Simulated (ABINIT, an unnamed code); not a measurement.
# A GW chain in ABINIT: HgS (P3_221), part 2 of 3

Aim: the G0W0 gap of HgS (P3_221) on PBE, step by step.

ABINIT 10.8.3; PBE and many-body steps on it, plane waves. Known limits of the many-body steps: not at the basis limit; no spin-orbit coupling; coarse k mesh.

So far. Step 2 (Ground state): The gap is indirect, with the least direct gap 0.011 eV higher.

## 3. Bands along the symmetry lines

Level of this step: DFT, PBE, plane waves, norm-conserving pseudopotentials (ABINIT).

The cheap functional maps the bands first; the places of the edges decide which points the dearer methods must see.

run.abi

```
acell 3*1.0 Angstrom
rprim 
  4.430708136521 0.000000000020 0.000000000000
  -2.215354068278 3.837105802972 0.000000000000
  0.000000000000 0.000000000000 9.745591000000
ntypat 2
znucl 80 16
natom 6
typat 1 1 1 2 2 2
xred 
  0.241550000000 -0.000000000000 0.666666666667
  0.758450000000 0.758450000000 -0.000000000000
  0.000000000000 0.241550000000 0.333333333333
  0.543488000000 -0.000000000000 0.166666666667
  0.456512000000 0.456512000000 0.500000000000
  0.000000000000 0.543488000000 0.833333333333
pp_dirpath "pseudos"
pseudos "Hg.upf, S.upf"
ecut 29
iscf -2
irdden 1
kptopt 0
nkpt 75
kpt 
  0.00000000 0.00000000 0.00000000
  0.06250000 0.00000000 0.00000000
  0.12500000 0.00000000 0.00000000
  0.18750000 0.00000000 0.00000000
  0.25000000 0.00000000 0.00000000
  0.31250000 0.00000000 0.00000000
  0.37500000 0.00000000 0.00000000
  0.43750000 0.00000000 0.00000000
  0.50000000 0.00000000 0.00000000
  0.47916667 0.04166667 0.00000000
  0.45833333 0.08333333 0.00000000
  0.43750000 0.12500000 0.00000000
  0.41666666 0.16666666 0.00000000
  0.39583333 0.20833333 0.00000000
  0.37500000 0.25000000 0.00000000
  0.35416666 0.29166666 0.00000000
  0.33333333 0.33333333 0.00000000
  0.29166666 0.29166666 0.00000000
  0.25000000 0.25000000 0.00000000
  0.20833333 0.20833333 0.00000000
  0.16666666 0.16666666 0.00000000
  0.12500000 0.12500000 0.00000000
  0.08333333 0.08333333 0.00000000
  0.04166667 0.04166667 0.00000000
  0.00000000 0.00000000 0.00000000
  0.00000000 0.00000000 0.06250000
  0.00000000 0.00000000 0.12500000
  0.00000000 0.00000000 0.18750000
  0.00000000 0.00000000 0.25000000
  0.00000000 0.00000000 0.31250000
  0.00000000 0.00000000 0.37500000
  0.00000000 0.00000000 0.43750000
  0.00000000 0.00000000 0.50000000
  0.06250000 0.00000000 0.50000000
  0.12500000 0.00000000 0.50000000
  0.18750000 0.00000000 0.50000000
  0.25000000 0.00000000 0.50000000
  0.31250000 0.00000000 0.50000000
  0.37500000 0.00000000 0.50000000
  0.43750000 0.00000000 0.50000000
  0.50000000 0.00000000 0.50000000
  0.47916667 0.04166667 0.50000000
  0.45833333 0.08333333 0.50000000
  0.43750000 0.12500000 0.50000000
  0.41666666 0.16666666 0.50000000
  0.39583333 0.20833333 0.50000000
  0.37500000 0.25000000 0.50000000
  0.35416666 0.29166666 0.50000000
  0.33333333 0.33333333 0.50000000
  0.29166666 0.29166666 0.50000000
  0.25000000 0.25000000 0.50000000
  0.20833333 0.20833333 0.50000000
  0.16666666 0.16666666 0.50000000
  0.12500000 0.12500000 0.50000000
  0.08333333 0.08333333 0.50000000
  0.04166667 0.04166667 0.50000000
  0.00000000 0.00000000 0.50000000
  0.50000000 0.00000000 0.50000000
  0.50000000 0.00000000 0.43750000
  0.50000000 0.00000000 0.37500000
  0.50000000 0.00000000 0.31250000
  0.50000000 0.00000000 0.25000000
  0.50000000 0.00000000 0.18750000
  0.50000000 0.00000000 0.12500000
  0.50000000 0.00000000 0.06250000
  0.50000000 -0.00000000 0.00000000
  0.33333333 0.33333333 0.50000000
  0.33333333 0.33333333 0.43750000
  0.33333333 0.33333333 0.37500000
  0.33333333 0.33333333 0.31250000
  0.33333333 0.33333333 0.25000000
  0.33333333 0.33333333 0.18750000
  0.33333333 0.33333333 0.12500000
  0.33333333 0.33333333 0.06250000
  0.33333333 0.33333333 0.00000000
istwfk *1
nband 46
nbdbuf 2
tolwfr 1e-08
nstep 40
prtwf 0
prtvol 0
indata_prefix "in"
outdata_prefix "out"
tmpdata_prefix "tmp"
```

Started as:

```console
$ OMP_NUM_THREADS=1 mpirun -n 16 abinit run.abi > log
```

Numbers of over 12 decimals in the logs are rounded to 6 here.

The program printed:

```text
.Version 10.8.3 of ABINIT. v10.8.2 released Aug 2026.

 Symmetries : space group P3_2 2 1 (#154); Bravais hP (primitive hexag.)
[... echo of the input left out ...]
== DATASET  1 ==================================================================
-   mpi_nproc: 16, omp_nthreads: 1 (-1 if OMP is not activated)

--- !DatasetInfo
iteration_state: {dtset: 1, }
dimensions: {natom: 6, nkpt: 75, mband: 46, nsppol: 1, nspinor: 1, nspden: 1, mpw: 8400, }
cutoff_energies: {ecut:  29.0, pawecutdg:  -1.0, }
electrons: {nelect:   7.80000000E+01, charge:   0.00000000E+00, occopt:   1.00000000E+00, tsmear:   1.00000000E-02, }

 Real(R)+Recip(G) space primitive vectors, cartesian coordinates (Bohr,Bohr^-1):
 R(1)=  8.3728249  0.0000000  0.0000000  G(1)=  0.1194340  0.0689553  0.0000000
 R(2)= -4.1864125  7.2510791  0.0000000  G(2)=  0.0000000  0.1379105  0.0000000
 R(3)=  0.0000000  0.0000000 18.4164979  G(3)=  0.0000000  0.0000000  0.0542991
 Unit cell volume ucvol=  1.1181027E+03 bohr^3
 Angles (23,13,12)=  9.00000000E+01  9.00000000E+01  1.20000000E+02 degrees

 getcut: wavevector=  0.0000  0.0000  0.0000  ngfft=  45  45  90
         ecut(hartree)=     29.000   => boxcut(ratio)=   2.01591

--- Pseudopotential description ------------------------------------------------
- Hg Generated using ONCVPSP code by D. R. Hamann
- 80.00000  20.00000  171031                  znucl, zion, pspdat
12 -101130 3 -1 1262                          pspcod,pspxc,lmax,lloc,mmax
     nproj     2     2     2     1
  pspatm : epsatm=   30.47472117
         --- l  ekb(1:nproj) -->
             0   14.521178    2.011109
             1   10.417902    1.317705
             2    2.272031    0.206815
             3    0.937191
 pspatm: atomic psp has been read  and splines computed

- S Generated using ONCVPSP code by D. R. Hamann
- 16.00000   6.00000  171031                  znucl, zion, pspdat
12 -101130 2 -1 1146                          pspcod,pspxc,lmax,lloc,mmax
     nproj     2     2     2     0
  pspatm : epsatm=    9.01821529
         --- l  ekb(1:nproj) -->
[...]
pspatm: atomic psp has been read  and splines computed

--------------------------------------------------------------------------------

================================================================================
 prteigrs : about to open file out_EIG
 Non-SCF case, kpt    1 (  0.00000  0.00000  0.00000), residuals and eigenvalues=
  7.06E-09  5.59E-09  9.13E-09  2.27E-09  3.85E-09  7.57E-09  8.08E-09  2.46E-09
  3.23E-09  2.48E-09  9.16E-09  5.47E-09  8.93E-09  3.80E-09  7.82E-09  7.97E-09
  9.21E-09  9.37E-09  2.28E-09  3.70E-09  3.33E-09  5.34E-09  6.58E-09  8.86E-09
[...]
2.95E-09  7.40E-09  4.11E-09  5.03E-09  5.52E-08  6.30E-07
 -4.0623E+00 -4.0623E+00 -4.0623E+00 -2.1675E+00 -2.1675E+00 -2.1675E+00
 -2.1613E+00 -2.1613E+00 -2.1613E+00 -2.1608E+00 -2.1608E+00 -2.1608E+00
[...]
2.9496E-01  3.0392E-01  3.3723E-01  3.6799E-01
[...]
Non-SCF case, kpt   74 (  0.33333  0.33333  0.06250), residuals and eigenvalues=
[...]
Non-SCF case, kpt   75 (  0.33333  0.33333  0.00000), residuals and eigenvalues=
[...]
--- !ResultsGS
iteration_state: {dtset: 1, }
comment   : Summary of ground state results
lattice_vectors:
- [  8.3728249,   0.0000000,   0.0000000, ]
- [ -4.1864125,   7.2510791,   0.0000000, ]
- [  0.0000000,   0.0000000,  18.4164979, ]
lattice_lengths: [   8.37282,    8.37282,   18.41650, ]
lattice_angles: [ 90.000,  90.000, 120.000, ] # degrees, (23, 13, 12)
lattice_volume:   1.1181027E+03
convergence: {deltae:  0.000E+00, res2:  0.000E+00, residm:  9.995E-09, diffor:  0.000E+00, }
etotal    :  -5.33002668E+02
entropy   :   0.00000000E+00
fermie    :   1.32854492E-01
cartesian_stress_tensor: null
pressure_GPa: null
xred      :
- [  2.4155E-01,   1.2024E-28,   6.6667E-01, Hg]
- [  7.5845E-01,   7.5845E-01,   0.0000E+00, Hg]
- [ -4.5290E-18,   2.4155E-01,   3.3333E-01, Hg]
- [  5.4349E-01,   1.2024E-28,   1.6667E-01,  S]
- [  4.5651E-01,   4.5651E-01,   5.0000E-01,  S]
- [ -4.5290E-18,   5.4349E-01,   8.3333E-01,  S]
cartesian_forces: null
force_length_stats: {min: null, max: null, mean: null, }

 Integrated electronic density in atomic spheres:
 ------------------------------------------------
 Atom  Sphere_radius  Integrated_density
[...]
================================================================================

 ----iterations are completed or convergence reached----

 Mean square residual over all n,k,spin=   56.078E-10; max=  99.954E-10
 reduced coordinates (array xred) for    6 atoms
[...]
0.456512000000      0.456512000000      0.500000000000
      -0.000000000000      0.543488000000      0.833333333333

 cartesian coordinates (angstrom) at end:
[...]
5      1.011336     1.751685     4.872795
    6     -1.204018     2.085421     8.121326
 length scales=  1.889726125908  1.889726125908  1.889726125908 bohr
              =  1.000000000000  1.000000000000  1.000000000000 angstroms
 prteigrs : about to open file out_EIG
 Eigenvalues (hartree) for nkpt=  75  k points:
 kpt#   1, nband= 46, wtk=  1.00000, kpt=  0.0000  0.0000  0.0000 (reduced coord)
[...]
kpt#   2, nband= 46, wtk=  1.00000, kpt=  0.0625  0.0000  0.0000 (reduced coord)
[...]
kpt#   3, nband= 46, wtk=  1.00000, kpt=  0.1250  0.0000  0.0000 (reduced coord)
[...]
kpt#  74, nband= 46, wtk=  1.00000, kpt=  0.3333  0.3333  0.0625 (reduced coord)
[...]
0.24113    0.24448    0.32480    0.32739    0.32965    0.37292
 kpt#  75, nband= 46, wtk=  1.00000, kpt=  0.3333  0.3333  0.0000 (reduced coord)
[...]
-0.07401   -0.07161   -0.07148   -0.07148   -0.07087   -0.06186    0.00280    0.00912
   0.00912    0.03576    0.05524    0.05524    0.10430    0.11192    0.11192    0.23747
   0.24243    0.24243    0.32523    0.32879    0.32879    0.37262

== END DATASET(S) ==============================================================
================================================================================

 -outvars: echo values of variables after computation  --------
            nband          46
             nkpt          75
          spgroup         154
 [... the other variables as echoed above ...]

 Calculation completed.
```

This step gave:

```
gap                        : 1.674 eV
k of the valence top       : 0, 0, 0.3125
k of the conduction bottom : 0, 0, 0
least direct gap           : 1.701 eV
```

The gap is 1.674 eV, −0.016 eV from the run before at this level.

Electronic bands along the path, in eV, zero at the top of the highest filled band:

```
    point  band 36  band 37  band 38  band 39  band 40  band 41  band 42  band 43
        Γ    -1.23    -0.12    -0.03    -0.03     1.67     3.43     3.43     4.66
  halfway    -1.29    -0.77    -0.39    -0.16     2.44     3.25     3.78     4.02
        M    -1.57    -0.75    -0.53    -0.40     2.26     3.12     3.29     3.55
  halfway    -1.58    -0.76    -0.65    -0.58     2.48     3.04     3.46     4.18
        K    -2.13    -0.79    -0.59    -0.59     2.83     2.97     2.97     5.22
  halfway    -1.35    -0.74    -0.74    -0.19     2.70     3.17     3.66     4.49
        Γ    -1.23    -0.12    -0.03    -0.03     1.67     3.43     3.43     4.66
  halfway    -1.19    -0.08    -0.06     0.00     1.90     3.06     3.34     4.49
        A    -1.16    -0.08    -0.02    -0.02     2.45     2.45     3.22     4.52
  halfway    -1.26    -0.62    -0.43    -0.20     2.62     2.90     3.72     4.12
        L    -1.48    -1.37    -0.46    -0.45     2.34     3.04     3.33     4.00
  halfway    -1.69    -1.35    -0.78    -0.44     2.67     3.04     3.74     4.05
        H    -1.73    -1.30    -1.30    -0.52     3.05     3.41     3.41     4.89
  halfway    -1.31    -0.66    -0.54    -0.33     2.69     2.94     3.70     4.58
        A    -1.16    -0.08    -0.02    -0.02     2.45     2.45     3.22     4.52
jump to L    -1.48    -1.37    -0.46    -0.45     2.34     3.04     3.33     4.00
  halfway    -1.54    -1.03    -0.51    -0.41     2.47     2.74     3.48     3.76
        M    -1.57    -0.75    -0.53    -0.40     2.26     3.12     3.29     3.55
jump to H    -1.73    -1.30    -1.30    -0.52     3.05     3.41     3.41     4.89
  halfway    -1.89    -1.01    -1.00    -0.46     2.95     3.08     3.26     5.06
        K    -2.13    -0.79    -0.59    -0.59     2.83     2.97     2.97     5.22
```

## 4. Empty states on the mesh, 3×3×2 mesh, 585 bands

The sums over transitions need many empty states on a uniform mesh; this step solves for them.

run.abi

```
acell 3*1.0 Angstrom
rprim 
  4.430708136521 0.000000000020 0.000000000000
  -2.215354068278 3.837105802972 0.000000000000
  0.000000000000 0.000000000000 9.745591000000
ntypat 2
znucl 80 16
natom 6
typat 1 1 1 2 2 2
xred 
  0.241550000000 -0.000000000000 0.666666666667
  0.758450000000 0.758450000000 -0.000000000000
  0.000000000000 0.241550000000 0.333333333333
  0.543488000000 -0.000000000000 0.166666666667
  0.456512000000 0.456512000000 0.500000000000
  0.000000000000 0.543488000000 0.833333333333
pp_dirpath "pseudos"
pseudos "Hg.upf, S.upf"
ecut 29
ngkpt 3 3 2
nshiftk 1
shiftk 0 0 0
kptopt 1
chksymbreak 0
iscf -2
irdden 1
istwfk *1
nband 585
nbdbuf 52
tolwfr 1e-09
nstep 60
prtvol 0
indata_prefix "in"
outdata_prefix "out"
tmpdata_prefix "tmp"
```

The program printed:

```text
.Version 10.8.3 of ABINIT. v10.8.2 released Aug 2026.

 Symmetries : space group P3_2 2 1 (#154); Bravais hP (primitive hexag.)
[... echo of the input left out ...]
== DATASET  1 ==================================================================
-   mpi_nproc: 16, omp_nthreads: 1 (-1 if OMP is not activated)
-    --> not optimal distribution: autoparal keyword recommended in input file <--

--- !DatasetInfo
iteration_state: {dtset: 1, }
dimensions: {natom: 6, nkpt: 6, mband: 585, nsppol: 1, nspinor: 1, nspden: 1, mpw: 8400, }
cutoff_energies: {ecut:  29.0, pawecutdg:  -1.0, }
electrons: {nelect:   7.80000000E+01, charge:   0.00000000E+00, occopt:   1.00000000E+00, tsmear:   1.00000000E-02, }

 Real(R)+Recip(G) space primitive vectors, cartesian coordinates (Bohr,Bohr^-1):
 R(1)=  8.3728249  0.0000000  0.0000000  G(1)=  0.1194340  0.0689553  0.0000000
 R(2)= -4.1864125  7.2510791  0.0000000  G(2)=  0.0000000  0.1379105  0.0000000
 R(3)=  0.0000000  0.0000000 18.4164979  G(3)=  0.0000000  0.0000000  0.0542991
 Unit cell volume ucvol=  1.1181027E+03 bohr^3
 Angles (23,13,12)=  9.00000000E+01  9.00000000E+01  1.20000000E+02 degrees

 getcut: wavevector=  0.0000  0.0000  0.0000  ngfft=  45  45  90
         ecut(hartree)=     29.000   => boxcut(ratio)=   2.01591

--- Pseudopotential description ------------------------------------------------
- Hg Generated using ONCVPSP code by D. R. Hamann
- 80.00000  20.00000  171031                  znucl, zion, pspdat
12 -101130 3 -1 1262                          pspcod,pspxc,lmax,lloc,mmax
     nproj     2     2     2     1
  pspatm : epsatm=   30.47472117
         --- l  ekb(1:nproj) -->
             0   14.521178    2.011109
             1   10.417902    1.317705
             2    2.272031    0.206815
             3    0.937191
 pspatm: atomic psp has been read  and splines computed

- S Generated using ONCVPSP code by D. R. Hamann
- 16.00000   6.00000  171031                  znucl, zion, pspdat
12 -101130 2 -1 1146                          pspcod,pspxc,lmax,lloc,mmax
     nproj     2     2     2     0
  pspatm : epsatm=    9.01821529
         --- l  ekb(1:nproj) -->
[...]
pspatm: atomic psp has been read  and splines computed

--------------------------------------------------------------------------------

================================================================================
 prteigrs : about to open file out_EIG
 Non-SCF case, kpt    1 (  0.00000  0.00000  0.00000), residuals and eigenvalues=
  2.70E-10  7.33E-11  7.22E-10  7.70E-10  7.97E-10  6.66E-10  8.96E-10  8.11E-10
  9.17E-10  5.85E-11  7.97E-10  8.70E-10  3.78E-11  7.30E-10  9.91E-10  1.25E-10
  1.53E-10  2.27E-10  1.63E-10  2.36E-10  2.32E-10  1.98E-10  1.83E-10  2.49E-10
[...]
1.25E-03
 -4.0623E+00 -4.0623E+00 -4.0623E+00 -2.1675E+00 -2.1675E+00 -2.1675E+00
 -2.1613E+00 -2.1613E+00 -2.1613E+00 -2.1608E+00 -2.1608E+00 -2.1608E+00
 -3.3068E-01 -2.9976E-01 -2.9976E-01 -1.1768E-01 -1.1768E-01 -9.9818E-02
[...]
4.5660E+00  4.5826E+00  4.5828E+00  4.5887E+00  4.5978E+00  4.5982E+00
  4.6048E+00  4.6112E+00  4.6113E+00  4.6377E+00  4.6401E+00  4.6437E+00
[...]
prteigrs : prtvol=0 or 1, do not print more k-points.

--- !ResultsGS
iteration_state: {dtset: 1, }
comment   : Summary of ground state results
lattice_vectors:
- [  8.3728249,   0.0000000,   0.0000000, ]
- [ -4.1864125,   7.2510791,   0.0000000, ]
- [  0.0000000,   0.0000000,  18.4164979, ]
lattice_lengths: [   8.37282,    8.37282,   18.41650, ]
lattice_angles: [ 90.000,  90.000, 120.000, ] # degrees, (23, 13, 12)
lattice_volume:   1.1181027E+03
convergence: {deltae:  0.000E+00, res2:  0.000E+00, residm:  9.956E-10, diffor:  0.000E+00, }
etotal    :  -5.33002668E+02
entropy   :   0.00000000E+00
fermie    :   1.32854492E-01
cartesian_stress_tensor: null
pressure_GPa: null
xred      :
- [  2.4155E-01,   1.2024E-28,   6.6667E-01, Hg]
- [  7.5845E-01,   7.5845E-01,   0.0000E+00, Hg]
- [ -4.5290E-18,   2.4155E-01,   3.3333E-01, Hg]
- [  5.4349E-01,   1.2024E-28,   1.6667E-01,  S]
- [  4.5651E-01,   4.5651E-01,   5.0000E-01,  S]
- [ -4.5290E-18,   5.4349E-01,   8.3333E-01,  S]
cartesian_forces: null
force_length_stats: {min: null, max: null, mean: null, }

 Integrated electronic density in atomic spheres:
 ------------------------------------------------
 Atom  Sphere_radius  Integrated_density
[...]
================================================================================

 ----iterations are completed or convergence reached----

 Mean square residual over all n,k,spin=   29.285E-11; max=  99.561E-11
 reduced coordinates (array xred) for    6 atoms
[...]
0.456512000000      0.456512000000      0.500000000000
      -0.000000000000      0.543488000000      0.833333333333

 cartesian coordinates (angstrom) at end:
    1      1.070238     4.83e-12     6.497061
    2      1.680235     2.910253     0.000000
    3     -0.535119     0.926853     3.248530
    4      2.408037     1.087e-11     1.624265
    5      1.011336     1.751685     4.872795
    6     -1.204018     2.085421     8.121326
 length scales=  1.889726125908  1.889726125908  1.889726125908 bohr
              =  1.000000000000  1.000000000000  1.000000000000 angstroms
 prteigrs : about to open file out_EIG
 Eigenvalues (hartree) for nkpt=   6  k points:
 kpt#   1, nband=585, wtk=  0.05556, kpt=  0.0000  0.0000  0.0000 (reduced coord)
[...]
4.56110    4.56602    4.56602    4.58256    4.58279    4.58874    4.59781    4.59819
   4.60480    4.61119    4.61135    4.63772    4.64005    4.64365    4.64589    4.65945
   4.67374
 prteigrs : prtvol=0 or 1, do not print more k-points.

== END DATASET(S) ==============================================================
================================================================================

 -outvars: echo values of variables after computation  --------
            nband         585
             nkpt           6
          spgroup         154
 [... the other variables as echoed above ...]

 Calculation completed.
```

Numbers from this step:

```
gap                                                           : 1.689 eV
k of the valence top                                          : 0, 0, 0.5
k of the conduction bottom                                    : 0, 0, 0
least direct gap                                              : 1.701 eV
k points computed                                             : 6
lowest point of the top converged band, above the valence top : 112.3808 eV
```

On this mesh the gap is 1.689 eV.

(Continued in part 3 of 3.)

[Paths, hosts, dates, memory and timing lines, banners, echoed tables and standing remarks are left out of the program output.]

[Logs are printed without paths, hosts, clocks, repeated set-up lines and the standing remarks that a program may print on its own settings, such as how far it seeks lower states.]

[Runs of the session that timed out or met a known fault of the program may be left out.]

[Hosts, paths, dates, database ids (printed as entryN), source tags and the programs' standing remarks are cut or masked in the printed files.]

[G0W0 gaps are taken among the corrected bands and points alone; a level outside them can change the order at an edge.]

[Where the unnamed code stands beside ABINIT at settings called matched, ABINIT's density can come from a denser mesh and the files from another edition; pairs whose starting gaps differed by over 0.03 eV were left out, so agreement reads better than it is.]
